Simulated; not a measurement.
# Bands, cutoff and cost in G0W0 for GaSe (P6_3/mmc), part 2 of 2

Wanted: a G0W0 gap for GaSe (P6_3/mmc) that is converged in bands and cutoff, or an estimate of the limit.

G0W0 on PBE, plane waves, PAW. Known limits of the many-body steps: not at the basis limit; no spin-orbit coupling; coarse k mesh.

So far. Step 4 (1058 empty bands, screening to 180 eV): Against the run with 6×6×2 mesh, 491 empty bands, screening to 108 eV, the gap moves by +0.02 eV.

The database entry behind the starting cell differs from later determinations by our own check (a about 0.4 % short), so it need not match the best structure at ambient conditions.

## (5) Changing the frequency model: 6×6×2 mesh, 1058 empty bands, screening to 180 eV, plasmon pole

A plasmon pole stands in for the full frequency dependence of the screening; this run shows what that costs in accuracy.

Contents of input.yaml:

```yaml
crystal:
  lattice:
    - [3.742, 0.0, 0.0]
    - [-1.871, 3.240667061, 0.0]
    - [0.0, 0.0, 15.919]
  atoms:
    - { symbol: Ga, position: [0.3333333333, 0.6666666667, 0.1733547625] }
    - { symbol: Ga, position: [0.6666666667, 0.3333333333, 0.6733547625] }
    - { symbol: Ga, position: [0.3333333333, 0.6666666667, 0.3266452375] }
    - { symbol: Ga, position: [0.6666666667, 0.3333333333, 0.8266452375] }
    - { symbol: Se, position: [0.3333333333, 0.6666666667, 0.5987468673] }
    - { symbol: Se, position: [0.6666666667, 0.3333333333, 0.0987468673] }
    - { symbol: Se, position: [0.3333333333, 0.6666666667, 0.9012531327] }
    - { symbol: Se, position: [0.6666666667, 0.3333333333, 0.4012531327] }
kpoints:
  mp_grid: { grid: [6, 6, 2] }
hamiltonian:
  xc: pbe
scf:
  occupations: { method: fixed }
gw:
  n_empty_bands: 1058
  ecut_chi: 180.0
  qp_bands: [v2, c2]
  qp_kpoints: band_edges
  screening: { model: godby_needs }
```

The run is started by

```
$ dft run input.yaml --threads 3 --pin off --max-ram 64512MiB --backend cuda --events-out ev --progress --plain --runs-dir out --devices 1 --max-vram 24GiB  # rebuilt from the run's record
```

Numbers of over 12 decimals in the logs are rounded to 6 here.

What it wrote:

```text
GPUs: using 1 of 1 available (devices: 1).
[...]
GPU FFT provider: cuFFT
GPU libraries: cuBLAS 13.8.2, cuFFT 12.4.0, cuSOLVER 12.3.4
Crystal: 8 atoms, lattice volume = 193.043 Å³
Basis set: ecut = 420 eV, 3797 PW (Γ)
Bands: 70, of which v1, the nominal top of the filled ones, is band 58 counted from 1 (57 counted from 0)
Symmetry: 24 space group operations
[...]
k-points: 14 of 72
[...]
2    60     10.0539    -7.8075    -4.0727   -11.9964  0.8072    10.1702    10.1701  root
[...]
13    57      5.5858   -16.7940     1.6568   -14.2543  0.7865     4.6980     4.7029  root
    13    58      5.5858   -16.7940     1.6568   -14.2543  0.7865     4.6980     4.7029  root
    13    59      9.2068    -7.0121    -3.6182   -10.5451  0.8095     9.1216     9.1215  root
    13    60      9.2068    -7.0121    -3.6182   -10.5451  0.8095     9.1216     9.1215  root
[key lines of the parts left out:]
SCF converged after 7 iterations
Free energy (F): -37012.950972 eV
Fermi energy:    7.559399 eV
```

Run time: 1.8 min. Hardware: 1 × NVIDIA H100 80GB HBM3 (shared by 3 runs) with 3 threads of AMD EPYC 7R13 (Zen 3), shared host; peak memory 8 GiB.

This step gave:

```yaml
bands_summed: 1116
plasmon_pole_fit_frequency: 28.78 eV
rpa_eps_infinity_on_this_mesh_eigenvalues: 7.751, 8.457, 8.457
plane_waves_in_the_screening_matrix: 1025
g0w0_gap_on_the_mesh: 1.942 eV
k_of_the_valence_top: 0, 0, 0
k_of_the_conduction_bottom: 0, -0.5, 0
starting_gap_on_the_mesh: 0.9918 eV
least_direct_g0w0_gap_on_the_computed_points: 1.998 eV
```

Against the run with 6×6×2 mesh, 1058 empty bands, screening to 180 eV, the gap moves by +0.02 eV.

## (6) Changing the files and raising the bands: 6×6×2 mesh, 1569 empty bands, screening to 234 eV, hard PAW files

Other atomic data (hard PAW) test the pseudisation: the cutoff goes from 420 to 1020 eV and the valence electrons from 116 to 148, which opens shells that were frozen. Bands and screening cutoff change too, so the step is no clean test of the files.

Edit input.yaml of step 5 so:

```diff
@@ -18,2 +18,3 @@
   xc: pbe
+  pseudopotentials: { kind: paw, source: dft }
 scf:
@@ -21,6 +22,6 @@
 gw:
-  n_empty_bands: 1058
-  ecut_chi: 180.0
+  n_empty_bands: 1569
+  ecut_chi: 234.0
   qp_bands: [v2, c2]
   qp_kpoints: band_edges
-  screening: { model: godby_needs }
+  screening: { model: contour_deformation }
```

What it wrote:

```text
GPUs: using 1 of 1 available (devices: 1).
[...]
GPU FFT provider: cuFFT
GPU libraries: cuBLAS 13.8.2, cuFFT 12.4.0, cuSOLVER 12.3.4
Crystal: 8 atoms, lattice volume = 193.043 Å³
Basis set: ecut = 1020 eV, 14315 PW (Γ)
Bands: 89, of which v1, the nominal top of the filled ones, is band 74 counted from 1 (73 counted from 0)
Symmetry: 24 space group operations
[...]
k-points: 14 of 72
[...]
1    76     10.2861   -11.2790    -3.7795   -15.1301  0.7818    10.3577    10.3576  root
[...]
13    73      6.6468   -16.7996     1.6590   -14.2601  0.7522     5.7422     5.7664  root
    13    74      6.6468   -16.7996     1.6590   -14.2601  0.7522     5.7422     5.7664  root
    13    75     10.2683    -7.0181    -3.6102   -10.5506  0.7883    10.1906    10.1905  root
    13    76     10.2683    -7.0181    -3.6102   -10.5506  0.7883    10.1906    10.1905  root
[key lines of the parts left out:]
SCF converged after 10 iterations
Free energy (F): -55537.075410 eV
Fermi energy:    8.620131 eV
```

Wall time 3.5 min (1 × NVIDIA H100 80GB HBM3 (shared by 3 runs) with 3 threads); peak memory 13 GiB; 6.5 min of CPU time.

Numbers from this step:

```yaml
bands_summed: 1643
rpa_eps_infinity_on_this_mesh_eigenvalues: 7.720, 8.455, 8.455
plane_waves_in_the_screening_matrix: 1587
g0w0_gap_on_the_mesh: 1.935 eV
k_of_the_valence_top: 0, 0, 0
k_of_the_conduction_bottom: 0, -0.5, 0
starting_gap_on_the_mesh: 0.9979 eV
least_direct_g0w0_gap_on_the_computed_points: 1.936 eV
```

Against the run with 6×6×2 mesh, 1058 empty bands, screening to 180 eV, the gap moves by +0.014 eV.

## (7) Convergence and cost

Times are wall times on 1 × NVIDIA H100 80GB HBM3 (shared by 3 runs) with 3 threads of AMD EPYC 7R13 (Zen 3), shared host, good to a factor of about two.

| mesh | files | frequency | bands summed | cutoff (eV) | start (eV) | G0W0 (eV) | time | host memory (GiB) |
| --- | --- | --- | --- | --- | --- | --- | --- | --- |
| 6×6×2 | default PAW | contour deformation | 231 | 54 | 0.992 | 1.729 | 16 s | 1.5 |
| 6×6×2 | default PAW | contour deformation | 549 | 108 | 0.992 | 1.900 | 38 s | 2.3 |
| 6×6×2 | default PAW | contour deformation | 1116 | 180 | 0.992 | 1.921 | 1.8 min | 4.7 |
| 6×6×2 | default PAW | plasmon pole | 1116 | 180 | 0.992 | 1.942 | 1.8 min | 8.0 |
| 6×6×2 | hard PAW | contour deformation | 1643 | 234 | 0.998 | 1.935 | 3.5 min | 13 |

The parts of the quasiparticle energy at the two band edges (eV; QP = start + Σx + Σc − Vxc):

| run | edge | start | Σx | Σc | Vxc | Z | QP |
| --- | --- | --- | --- | --- | --- | --- | --- |
| 231 bands | valence top | 7.56 | -17.00 | 1.50 | -15.30 | 0.77 | 7.36 |
| 231 bands | conduction bottom | 8.82 | -7.97 | -3.26 | -11.51 | 0.79 | 9.09 |
| 549 bands | valence top | 7.56 | -17.00 | 1.12 | -15.30 | 0.77 | 6.98 |
| 549 bands | conduction bottom | 8.59 | -9.39 | -3.50 | -13.18 | 0.79 | 8.88 |
| 1116 bands | valence top | 7.56 | -17.00 | 0.93 | -15.30 | 0.77 | 6.80 |
| 1116 bands | conduction bottom | 8.59 | -9.39 | -3.66 | -13.18 | 0.79 | 8.72 |

 Where G0W0 reorders the edges (231 bands, 549 bands and 1116 bands), the two states listed lie further apart at the start than the starting gap.

## (8) Results

```
231 bands, 54 eV   : 1.729 eV
549 bands, 108 eV  : 1.900 eV
1116 bands, 180 eV : 1.921 eV
mesh and start     : 6×6×2, PBE
```

From 231 to 1116 bands the gap moves by +0.19 eV while the time grows 6.6-fold. The states at the edges change along the series or lie close to crossing, so no limit is drawn from it. The plasmon-pole model gives +0.02 eV against contour deformation, 2 % of the correction (the least direct gap moves by +0.05 eV), and saved no time in this program. With hard PAW files and 1643 bands the gap is 1.94 eV. The 6×6×2 mesh is coarse for this cell (its supercell is 22 Å along the shortest edge). The RPA ε∞ on it, from the PBE start, is 7.75 and 8.46; such meshes misread the long-range screening, most where the gap is narrow. The many-body steps are scalar-relativistic: spin-orbit coupling is not in them.

[Paths, hosts, dates, memory and timing lines, banners, echoed tables and standing remarks are left out of the program output.]

[Logs are printed without paths, hosts, clocks, repeated set-up lines and the standing remarks that a program may print on its own settings, such as how far it seeks lower states.]

[Runs of the session that timed out or met a known fault of the program may be left out.]

[Cells called generated may have been cut or substituted from an entry of the Crystallography Open Database or the Materials Project.]

[Hosts, paths, dates, database ids (printed as entryN), source tags and the programs' standing remarks are cut or masked in the printed files.]
